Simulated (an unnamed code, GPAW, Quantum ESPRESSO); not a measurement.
# Bilayer T-SnS2: surface electronic structure, part 2 of 7

Aim: the bands that angle-resolved photoemission would see on bilayer T-SnS2, and the vacuum level. Spin–orbit coupling is left out of the bands unless a step names it.

unnamed code, Quantum ESPRESSO 7.5 and GPAW 26.7.0; DFT, LDA, plane-wave PAW, default files, scalar-relativistic (the session's first sound run).

So far, gap on the k-mesh (eV): step 2 (the crystal that the slab is cut from) 1.23.

### Step 4. Bands by layer

The main run: bands along the zone's path, each state's share in the top and middle regions, the DOS and the planar potential.

File input.yaml:

```yaml
crystal:
  lattice:
    - [3.6389999998, 0.0, 0.0]
    - [-1.8194999999, 3.1514664442, 0.0]
    - [0.0, 0.0, 23.802]
  atoms:
    - { symbol: S, position: [0.3333333333, 0.6666666667, 0.6716503855] }
    - { symbol: Sn, position: [0.0, 0.0, 0.6106965191] }
    - { symbol: S, position: [0.6666666667, 0.3333333333, 0.5495921572] }
    - { symbol: S, position: [0.3333333333, 0.6666666667, 0.4504078428] }
    - { symbol: Sn, position: [0.0, 0.0, 0.3893034809] }
    - { symbol: S, position: [0.6666666667, 0.3333333333, 0.3283496145] }
kpoints:
  mp_grid: { grid: [12, 12, 1] }
scf:
  occupations: { method: fermi_dirac, width: 0.02 }
  n_extra_bands: 9
hamiltonian:
  xc: lda
  pseudopotentials: { kind: paw }
output:
  forces: true
  write_potential: true
  volumetric_format: []
  efg: { contact_densities: true }
  dos:
    projected: true
    de: 0.05
    e_range: [-30, 12]
    method: { smearing: { sigma: 0.12, scheme: gaussian } }
  eigenstates:
    kpoints:
      - [0.33333333, 0.33333333, 0.0]
      - [0.31666667, 0.31666667, 0.0]
      - [0.3, 0.3, 0.0]
      - [0.28333333, 0.28333333, 0.0]
      - [0.26666667, 0.26666667, 0.0]
      - [0.25, 0.25, 0.0]
      # [... 40 more points ...]
      - [0.36666667, 0.26666667, 0.0]
      - [0.35, 0.3, 0.0]
    e_range: [-8.0, 6.0]
    unfold:
      supercell_matrix: [[1, 0, 0], [0, 1, 0], [0, 0, 1]]
      layers:
        axis: 3
        edges: [0.160296, 0.419856, 0.419956, 0.580044, 0.580144, 0.839704]
```

On the command line:

```
$ dft run input.yaml --threads 4 --pin off --max-ram 12288MiB --backend cpu --events-out ev --progress --plain --runs-dir out
```

Numbers of over 12 decimals in the logs are rounded to 6 here.

The program printed:

```text
[...]
Crystal: 6 atoms, lattice volume = 272.966 Å³
Basis set: ecut = 420 eV, 5239 PW (Γ)
Bands: 35, of which v1, the nominal top of the filled ones, is band 26 counted from 1 (25 counted from 0)
Symmetry: 12 space group operations
[...]
k-points: 19 of 144
[...]
SCF iter   1: F=—  HF=-15239.465542 eV  |F-HF|=—  |Δ(HF+E_count)|=         —  Δρ=5.41e-3  dr2=8.84e-2  ethr=1.77e-3  ⟨swp⟩=10.3  Hψ=3835  notcnv=0  defer=4
[...]
SCF iter   8: F=-15239.441843 eV  HF=-15239.441843 eV  |F-HF|=4.84e-9  |Δ(HF+E_count)|=   1.26e-8  Δρ=1.92e-6  dr2=1.09e-8  ethr=1.92e-10  ⟨swp⟩=18.4  Hψ=5659  notcnv=0
SCF 1 converged in 8 iterations: F = -15239.441843 eV  dr2 = 1.09e-8
[...]
SCF converged after 8 iterations
Free energy (F): -15239.441843 eV
[...]
Internal energy: -15239.441843 eV  (E = F + TS)
E sigma→0 (E₀):  -15239.441843 eV
Fermi energy:    0.541372 eV
[...]
--- Forces (eV/Å), atoms counted from 1 ---
  atom   1  S      0.00000000     0.00000000     0.10731647
  atom   2  Sn     0.00000000     0.00000000     0.08766039
  atom   3  S     -0.00000000    -0.00000000     0.02460581
  atom   4  S      0.00000000     0.00000000    -0.02460581
  atom   5  Sn     0.00000000     0.00000000    -0.08766039
  atom   6  S     -0.00000000    -0.00000000    -0.10731647
  max |Σ_I F_I| component: 1.85e-17 eV/Å
[...]
atom   1  S  V_zz =    -5.370365   η = 0.0000   by run symmetry: allowed
            electrostatic potential = -1626.945421 V   contact ρ = 19608.290006 e/Å³
  atom   2  Sn V_zz =    +1.175950   η = 0.0000   by run symmetry: allowed
            electrostatic potential = -8162.010173 V   contact ρ = 1231389.395014 e/Å³
  atom   3  S  V_zz =    -4.525070   η = 0.0000   by run symmetry: allowed
            electrostatic potential = -1626.885640 V   contact ρ = 19609.177406 e/Å³
  atom   4  S  V_zz =    -4.525070   η = 0.0000   by run symmetry: allowed
            electrostatic potential = -1626.885640 V   contact ρ = 19609.177406 e/Å³
  atom   5  Sn V_zz =    +1.175950   η = 0.0000   by run symmetry: allowed
            electrostatic potential = -8162.010173 V   contact ρ = 1231389.395014 e/Å³
  atom   6  S  V_zz =    -5.370365   η = 0.0000   by run symmetry: allowed
            electrostatic potential = -1626.945421 V   contact ρ = 19608.290006 e/Å³
--- Band table (eV; the first three rows and the last of 19) ---
  k-point 0: bands = [... 22 lower, -0.6785, -0.4957, -0.4954, -0.4954, 1.7445, 2.6342, 3.1876, 3.2480, ... 5 higher]
  k-point 1: bands = [... 22 lower, -0.8191, -0.6316, -0.4088, -0.3078, 2.1804, 2.6445, 3.5432, 3.6801, ... 5 higher]
  k-point 2: bands = [... 22 lower, -1.3526, -0.6550, -0.3442, -0.2029, 2.2522, 2.7099, 4.0554, 4.3423, ... 5 higher]
  k-point 18: bands = [... 22 lower, -1.6726, -1.6726, -0.5500, -0.5500, 1.6735, 2.7527, 5.3460, 5.3460, ... 5 higher]
```

Run time: 9.4 s. Hardware: 4 threads of Arm Neoverse V2, shared host; peak memory 0.71 GiB.

This step gave:

```
free energy                                                         : -15239.4418 eV
Fermi energy                                                        : 0.5414 eV
gap on the k-mesh                                                   : 1.267 eV
share of occupied states in no projected shell                      : 0.0056 of the occupied states in the window
ionisation potential, upper face                                    : 6.579 eV
upper vacuum level less the lowest empty level (Kohn–Sham affinity) : 5.349 eV
ionisation potential, lower face                                    : 6.579 eV
gap on the path                                                     : 1.23 eV
```

A(k,E), total over k along the path and E. Zero: valence-band maximum.

Ten even steps from '0' (0.05 eV⁻¹) to '9' (7.05 eV⁻¹), each cell a mean:
```
112234323211111235445444434311
222233443444444541100111223322
000000124333333223332211221000
000000000220002321001222100000
000000000013332000000000000000
111111122222222221000000000111
001122211111111111110000002100
111000000000100000122222231111
000000000000000000000111100000
000000000000000000000000000000
222222112245554443322111111122
122212245668986322234444442221
222223443365346752211122223323
111233222532123455432222210111
001222234200000122333333233100
122223331000000012112222332321
554322310000000001111000013345
433332000000000000111111112334
011100001111111110001111111110
000000122111111112100000000000
000002210000000001221000000000
000231000000000000012210000000
```
Columns: k along the path (Å⁻¹) from 0 to 2.72; rows upwards: E (eV) from -7.05 to 6.10.

A(k,E), top over k along the path and E. Zero: valence-band maximum.

Values in eV⁻¹, 12 rows by 16 columns, each cell a mean:
```
0.61 0.68 0.90 1.01 0.89 0.75 0.64 0.64 0.98 0.92 0.80 0.83 0.88 0.79 0.97 0.63
0.08 0.11 0.15 0.31 0.72 0.78 0.75 0.76 0.67 0.52 0.49 0.47 0.47 0.44 0.12 0.08
0.15 0.10 0.08 0.10 0.17 0.41 0.58 0.55 0.26 0.11 0.07 0.07 0.08 0.05 0.05 0.14
0.31 0.42 0.47 0.48 0.44 0.47 0.48 0.48 0.44 0.46 0.33 0.15 0.09 0.26 0.45 0.32
0.12 0.07 0.05 0.05 0.06 0.07 0.12 0.09 0.06 0.10 0.27 0.46 0.51 0.33 0.10 0.12
0.29 0.28 0.31 0.28 0.32 0.50 0.72 0.63 0.51 0.45 0.34 0.26 0.24 0.21 0.24 0.29
0.51 0.50 0.50 0.83 1.06 1.32 1.49 1.48 1.00 0.63 0.70 0.79 0.81 0.81 0.64 0.52
0.31 0.44 0.67 0.56 0.80 0.70 0.31 0.42 0.88 0.95 0.77 0.62 0.56 0.46 0.30 0.31
0.61 0.71 0.67 0.75 0.43 0.06 0.04 0.05 0.20 0.46 0.43 0.48 0.55 0.64 0.69 0.60
0.89 0.68 0.50 0.24 0.07 0.15 0.22 0.19 0.09 0.17 0.40 0.36 0.30 0.34 0.65 0.90
0.07 0.09 0.08 0.26 0.46 0.38 0.29 0.33 0.44 0.40 0.14 0.21 0.26 0.24 0.15 0.07
0.02 0.17 0.51 0.32 0.09 0.07 0.08 0.07 0.07 0.17 0.47 0.37 0.13 0.09 0.02 0.02
```
Columns: k along the path (Å⁻¹) from 0 to 2.72; rows upwards: E (eV) from -7.05 to 6.10.

A(k,E), middle over k along the path and E. Zero: valence-band maximum.

Values in eV⁻¹, 12 rows by 16 columns, each cell a mean:
```
0.46 0.54 0.79 0.90 0.72 0.54 0.38 0.42 0.74 0.71 0.65 0.72 0.78 0.77 0.95 0.48
0.06 0.09 0.12 0.27 0.69 0.69 0.60 0.63 0.68 0.62 0.65 0.67 0.68 0.61 0.13 0.06
0.16 0.11 0.09 0.10 0.18 0.48 0.73 0.66 0.27 0.11 0.08 0.09 0.11 0.06 0.06 0.15
0.38 0.50 0.55 0.54 0.50 0.51 0.45 0.49 0.49 0.47 0.32 0.14 0.09 0.27 0.51 0.38
0.15 0.09 0.07 0.07 0.07 0.09 0.13 0.10 0.08 0.12 0.29 0.46 0.51 0.35 0.11 0.15
0.43 0.42 0.49 0.45 0.52 0.77 0.97 0.90 0.86 0.80 0.59 0.41 0.37 0.30 0.35 0.43
0.63 0.64 0.67 1.05 1.37 1.67 2.14 1.96 1.18 0.70 0.85 1.00 1.01 1.04 0.82 0.63
0.33 0.46 0.75 0.74 0.88 0.97 0.41 0.62 1.11 1.18 0.85 0.61 0.55 0.46 0.34 0.32
0.70 0.87 0.72 0.74 0.64 0.09 0.05 0.06 0.32 0.50 0.57 0.73 0.79 0.87 0.81 0.67
1.21 0.90 0.73 0.44 0.09 0.13 0.18 0.16 0.10 0.29 0.54 0.41 0.33 0.39 0.86 1.24
0.11 0.13 0.10 0.28 0.48 0.40 0.32 0.35 0.46 0.41 0.16 0.30 0.37 0.36 0.23 0.11
0.02 0.15 0.47 0.31 0.09 0.08 0.09 0.09 0.08 0.18 0.45 0.34 0.13 0.09 0.03 0.02
```
Columns: k along the path (Å⁻¹) from 0 to 2.72; rows upwards: E (eV) from -7.05 to 6.10.

Peaks of A(k,E) at the labelled points: for each region the eleven nearest the zero at most, each over 6 % of that point's highest, and the highest may be left out; weight and spread sum the levels within three half widths or 0.3 eV, so near peaks share levels. Peaks of the spectral function, the first 40 of 89 rows:

```csv
point,weight on,E (eV),A (1/eV),weight near the peak,rms spread of levels (eV)
K,total,-4.49,4.649,2,0
K,total,-3.83,5.824,4,0.195
K,total,-3.45,3.031,3,0.176
K,total,-1.57,4.373,2,0
K,total,-0.45,4.348,2,0
K,total,1.79,2.205,1,0
K,total,2.87,2.196,1,0
K,total,5.45,4.341,2,0
K,top,-4.49,1.257,0.531,0
K,top,-3.81,1.978,1.29,0.183
K,top,-3.47,0.92,1.02,0.168
K,top,-1.57,1.455,0.668,0
K,top,-0.45,1.232,0.564,0
K,top,1.79,0.668,0.302,0
K,top,2.87,0.713,0.325,0
K,top,5.45,1.589,0.734,0
K,middle,-4.49,2.132,0.936,0
K,middle,-3.85,1.879,1.418,0.214
K,middle,-3.45,1.193,0.959,0.185
K,middle,-1.57,1.461,0.663,0
K,middle,-0.45,1.882,0.87,0
K,middle,1.79,0.868,0.395,0
K,middle,2.87,0.77,0.35,0
K,middle,5.45,1.161,0.532,0
Γ,total,-5.89,2.182,1,0
Γ,total,-4.81,2.198,1,0
Γ,total,-1.81,2.536,1,0
Γ,total,-0.87,7.485,6,0.196
Γ,total,-0.41,8.912,7,0.195
Γ,total,1.85,2.32,1,0
Γ,total,2.75,2.531,1,0
Γ,total,3.33,4.338,2,0.03
Γ,total,4.79,4.983,4,0.181
Γ,total,5.13,4.978,4,0.181
Γ,total,6.15,2.294,1,0
Γ,top,-5.89,0.666,0.304,0
Γ,top,-4.81,0.794,0.363,0
Γ,top,-1.81,0.789,0.32,0
Γ,top,-0.85,2.191,1.778,0.186
Γ,top,-0.53,2.856,2.298,0.188
```

The DOS has structure finer than the step of the table below, so its rows give means over 1 eV, whole bins alone (the curve runs from -23.0 to 5.82 eV). Peaks (eV: height): total -21.0: 74.4; S 3p -2.8: 3.65, -1.3: 7.27, -0.6: 7.99, 1.9: 2.08; S 3s -11.4: 7.44; Sn 5p -12.2: 0.825, -2.8: 1.10, 4.7: 2.64, 5.6: 3.59; Sn 5s -7.2: 1.69, -6.7: 0.997, 1.9: 1.26, 2.7: 1.11.

DOS against E, zero at the valence-band maximum; means over each step; values in states/eV/cell:

```csv
E (eV),total,S 3p,S 3s,Sn 5p,Sn 5s,Sn 4d
-22,0,0,0,0,0,0
-21,20.0,0.0637,0.0483,0.00793,0.00115,19.9
-20,2.6e-4,0,0,0,0,2.6e-4
-19,0,0,0,0,0,0
-18,0,0,0,0,0,0
-17,0,0,0,0,0,0
-16,0,0,0,0,0,0
-15,0,0,1.4e-5,0,8.2e-6,0
-14,0.721,0.0361,0.407,0.0710,0.204,6.4e-4
-13,1.50,0.0751,0.885,0.291,0.246,0.00250
-12,3.43,0.0639,2.55,0.688,0.101,0.0201
-11,2.34,0.0319,2.00,0.219,0.0605,0.0303
-10,0,0,0,0,0,0
-9,0,0,0,0,0,0
-8,0.180,0.0682,0.00712,2.5e-4,0.103,1.8e-4
-7,2.16,0.813,0.247,0.0127,1.07,0.00330
-6,1.30,0.516,0.311,0.00692,0.452,0.00130
-5,1.73,1.01,0.184,0.405,0.105,0.00231
-4,2.84,1.87,0.142,0.754,0.0239,0.00582
-3,4.07,2.96,0.143,0.866,0.0433,0.00643
-2,3.58,2.92,0.111,0.480,0.0229,0.00900
-1,5.68,5.26,0.0611,0.225,0.0415,0.0254
0,2.47,2.35,0.0291,0.0344,0.00720,0.0115
1,0.239,0.131,0.00517,0.00371,0.0802,2.5e-4
2,2.68,1.48,0.0408,0.0980,0.905,0.00166
3,1.12,0.608,0.0253,0.0579,0.378,4.7e-4
4,0.954,0.138,0.138,0.519,0.00482,1.4e-4
5,3.75,0.760,0.300,2.05,0.0151,3.8e-4
```

Sums over each group's atoms; a table of it gives point samples, which can step over narrow peaks. DOS of the group against E, zero at the valence-band maximum; 7 of 12 lines; values in states/eV:

```csv
E (eV),other layers: S 3p,layer 1: S 3p,layer 3: S 3p,other layers: S 3s,layer 2: Sn 5p,other layers: Sn 5p,layer 1: S 3s
-22,0,0,0,0,0,0,0
-21,0.0770,0.0383,0.0387,0.0522,0.00967,0.00967,0.0260
-20,0,0,0,0,0,0,0
-19,0,0,0,0,0,0,0
-18,0,0,0,0,0,0,0
-17,0,0,0,0,0,0,0
-16,0,0,0,0,0,0,0
-15,0,0,0,0,0,0,0
-14,0.0171,0.00890,0.00819,0.223,0.0284,0.0284,0.0910
-13,0.0377,0.0173,0.0204,0.419,0.140,0.140,0.194
-12,0.0317,0.0134,0.0182,1.22,0.386,0.386,0.584
-11,0.00378,8.3e-4,0.00294,0.248,0.0266,0.0266,0.118
-10,0,0,0,0,0,0,0
-9,0,0,0,0,0,0,0
-8,1.2e-4,5.3e-5,6.8e-5,0,0,0,0
-7,0.378,0.178,0.200,0.121,0.00691,0.00691,0.0623
-6,0.390,0.154,0.237,0.232,0.00360,0.00360,0.132
-5,0.579,0.245,0.335,0.126,0.226,0.226,0.0600
-4,0.774,0.349,0.425,0.0507,0.309,0.309,0.0205
-3,1.52,0.698,0.822,0.0723,0.435,0.435,0.0402
-2,1.62,0.957,0.659,0.0724,0.268,0.268,0.0293
-1,2.23,1.27,0.962,0.0240,0.103,0.103,0.0100
0,0.795,0.310,0.485,0.0176,0.0143,0.0143,0.00111
1,0.00653,0.00359,0.00294,3.1e-4,1.2e-4,1.2e-4,1.6e-5
2,0.803,0.416,0.387,0.0170,0.0539,0.0539,0.00706
3,0.139,0.0660,0.0729,0.00537,0.00937,0.00937,0.00395
4,0.0251,0.0133,0.0119,0.0365,0.130,0.130,0.0187
5,0.315,0.172,0.143,0.119,0.915,0.915,0.0622
```

Simulated valence spectra by photon energy, shown to 13 eV, since a deeper line would dwarf them at some energies; the 100 % can be that line's tail at the edge; this run's widths, added to any smearing of the DOS itself: Gaussian 0.15 eV, Lorentzian 0.2 eV plus 0.05 an eV of depth. The intensity by binding energy, zero at the valence-band maximum; values in % of the maximum within 13 eV:

```csv
binding energy (eV),21.2 eV,150 eV,1486.7 eV,2150 eV,9251.7 eV
-1.0,2.53,2.68,3.00,2.52,1.35
-0.5,5.41,5.56,4.93,4.04,2.01
0.0,33.5,33.7,23.0,18.1,7.59
0.5,98.1,98.1,63.5,49.4,19.5
1.0,75.6,75.5,50.4,40.0,18.6
1.5,66.1,65.6,45.6,36.9,19.1
2.0,57.3,55.9,42.9,36.2,22.8
2.5,54.0,50.8,42.4,36.8,26.3
3.0,54.5,50.8,44.0,38.5,28.7
3.5,44.3,41.4,38.3,34.0,26.8
4.0,35.2,32.5,32.1,28.9,23.7
4.5,32.9,30.6,31.8,29.0,24.9
5.0,21.8,22.7,27.1,25.4,25.5
5.5,11.0,14.8,21.9,21.4,26.2
6.0,11.3,17.8,28.8,28.8,39.8
6.5,9.73,15.8,27.5,28.0,42.1
7.0,11.6,18.5,32.8,34.0,54.6
7.5,9.04,14.2,26.2,27.1,44.1
8.0,2.87,5.13,11.3,11.2,14.5
8.5,1.38,3.21,8.50,8.11,8.27
9.0,0.885,2.95,8.62,8.15,7.31
9.5,0.645,3.39,10.1,9.62,8.31
10.0,0.502,4.78,13.8,13.2,11.6
10.5,-,8.76,23.3,22.7,21.1
11.0,-,23.1,56.4,56.0,54.8
11.5,-,41.8,99.6,99.6,99.6
12.0,-,33.3,81.5,81.7,82.9
12.5,-,23.6,60.1,60.2,62.5
```

Maxima picked by a test of local sharpness, so broad peaks and shoulders can be missing; peaks within 0.45 eV of a curve's cut are left out. Valence peaks, by row, the first 40 of 41 rows:

```csv
photon energy (eV),binding energy (eV),height (% of the maximum within 13 eV),main shell,its share (%)
21.2,7.151,12.24,S 3p,96.67
21.2,5.901,11.47,S 3p,94.37
21.2,4.251,35.51,S 3p,80.73
21.2,2.751,58.53,S 3p,85.98
21.2,2.001,57.43,S 3p,91.13
21.2,1.251,83.18,S 3p,96.28
21.2,0.551,100,S 3p,98.58
150,21,112,Sn 4d,99.01
150,11.5,41.98,S 3s,92.1
150,7.151,19.32,S 3p,61
150,5.951,17.97,S 3p,59.64
150,2.751,54.62,S 3p,91.87
150,1.251,82.97,S 3p,97.05
150,0.551,100,S 3p,98.16
1487,21,1284,Sn 4d,99.88
1487,11.5,100,S 3s,81.97
1487,7.151,34.43,Sn 5s,49.59
1487,6.001,28.89,S 3s,35.61
1487,4.301,33.12,S 3p,48.29
1487,2.801,46.61,S 3p,60.02
1487,2.051,43.3,S 3p,66.37
1487,1.251,55.8,S 3p,79.59
1487,0.551,64.85,S 3p,84.76
2150,21,1087,Sn 4d,99.87
2150,11.5,100,S 3s,82.56
2150,7.151,35.71,Sn 5s,57.14
2150,6.001,28.97,Sn 5s,38.67
2150,4.301,30.04,S 3p,39.78
2150,2.801,40.71,S 3p,51.34
2150,2.101,36.67,S 3p,57.52
2150,1.251,44.62,S 3p,74.32
2150,0.551,50.52,S 3p,81.28
9252,21,379.2,Sn 4d,99.63
9252,11.5,100,S 3s,83.02
9252,7.201,58.6,Sn 5s,82.88
9252,6.051,40.25,Sn 5s,67.11
9252,4.951,25.62,Sn 5p,30.91
9252,4.351,25.27,Sn 5p,51.71
9252,2.801,30.02,Sn 5p,52.34
9252,1.301,21.69,S 3p,43.31
```

The planar mean, electrostatic potential oscillates, so the rows of the table below give means over windows of 1 Å about each position, cut where the curve ends. Its maxima inside the range that stand out by 2 % of the span (Å: eV): 9.2: -1.09, 11.9: 4.54, 14.6: -1.09. Its minima: 8.2: -5.39, 10.4: -5.40, 13.4: -5.40, 15.6: -5.39.

From the valence-band maximum. Planar mean, electrostatic potential against z; means over each step:

```csv
z (Å),"planar mean, electrostatic potential (eV)"
0,6.58
1,6.58
2,6.58
3,6.58
4,6.58
5,6.57
6,6.37
7,2.45
8,-4.82
9,-2.64
10,-4.43
11,-2.60
12,3.37
13,-3.95
14,-3.66
15,-3.36
16,-4.21
17,4.06
18,6.46
19,6.57
20,6.58
21,6.58
22,6.58
23,6.58
```

The intensity has structure finer than the step of the table below, so its rows give means over 2 eV, whole bins alone (the curve runs from -23.0 to 1.42 eV). Peaks (eV: height): S K-beta -0.7: 99.9; S K-beta, E along x -0.7: 91.6; S K-beta, E along y -0.7: 91.6; S K-beta, E along z -0.6: 118; S L2,3 -11.5: 99.9.

Shapes are the site's partial DOS without matrix elements, which overweights lines from ligand s bands. The intensity by emission energy less the core level's binding energy, zero at the valence-band maximum; means over each step; values in % of the unpolarised maximum:

```csv
emission energy less the core level's binding energy (eV),S K-beta,"S K-beta, E along x","S K-beta, E along y","S K-beta, E along z","S L2,3"
-20,0.448,0.446,0.446,0.451,0.698
-18,0.286,0.277,0.277,0.303,0.724
-16,0.402,0.369,0.369,0.467,1.88
-14,1.13,0.888,0.888,1.60,16.3
-12,1.73,1.50,1.50,2.18,68.0
-10,1.54,1.61,1.61,1.40,12.3
-8,7.05,8.75,8.75,3.65,3.96
-6,16.2,16.1,16.1,16.5,9.37
-4,41.6,43.6,43.6,37.6,5.71
-2,72.4,69.9,69.9,77.6,4.18
0,54.2,47.0,47.0,68.4,1.24
```

Window up to 5.8 eV. Shell moments, by row:

```csv
element,shell,occupied states an atom,centre of occupied part (eV),rms width of occupied part (eV),centre up to the window's top (eV),rms width up to the window's top (eV)
S,3s,1.781,-10.81,3.066,-9.62,5.055
S,3p,4.508,-2.552,2.407,-1.546,3.19
Sn,5s,1.242,-8.022,3.119,-4.343,5.526
Sn,5p,2.03,-6.057,4.342,-0.655,6.358
Sn,4d,9.997,-20.89,1.194,-20.89,1.23
```

Recipe: projected DOS times atomic cross section and asymmetry factor (unpolarised light, 45° from the beam), occupied states only, Fermi edge at 300 K, a Lorentzian width of 0.2 eV growing by 0.05 eV per eV of binding energy, and a resolution of 0.15 eV. Each atom is damped by exp[−depth/(λ cos θ)], θ = 0° from the normal, λ from the universal curve. Curves are cut 10 eV under the photon energy, above any shell that the free atom's threshold puts out of reach, or at the lower edge of the window: 10.4 eV at 21.2 eV, 23 eV at 150 eV, 23 eV at 1486.7 eV, 23 eV at 2150 eV and 23 eV at 9251.7 eV. Matrix elements of the solid and inelastic losses aren't modelled, nor non-dipole terms, which matter above 3 keV.

How the area divides among the shells (%):

```csv
shell,21.2 eV,150 eV,1486.7 eV,2150 eV,9251.7 eV
S 3s,0.0,16.2,7.3,8.6,18.4
S 3p,91.5,46.8,5.6,4.8,3.0
Sn 5s,0.1,1.7,1.6,2.2,11.2
Sn 5p,8.4,1.3,1.6,2.2,6.2
Sn 4d,0.0,34.1,83.9,82.2,61.2
```

Cross sections used, in Mb an electron:

```csv
shell,21.2 eV,150 eV,1486.7 eV,2150 eV,9251.7 eV
S 3s,-,0.067,9.8e-4,4.3e-4,1.0e-5
S 3p,1.1,0.071,2.5e-4,8.0e-5,5.0e-7
Sn 5s,0.0091,0.020,6.1e-4,3.2e-4,1.8e-5
Sn 5p,0.64,0.0077,3.7e-4,1.8e-4,5.4e-6
Sn 4d,-,0.036,0.0037,0.0013,1.0e-5
```

(Part 2 of 7 ends here.)

[Logs are printed without paths, hosts, clocks, repeated set-up lines and the standing remarks that a program may print on its own settings, such as how far it seeks lower states.]

[Hosts, paths, dates, database ids (printed as entryN), source tags and the programs' standing remarks are cut or masked in the printed files.]

[Maps of the electrostatic potential energy from the unnamed code leave out the sawtooth potential of an applied field or a dipole correction, so their vacuum need not be flat; work functions include it.]
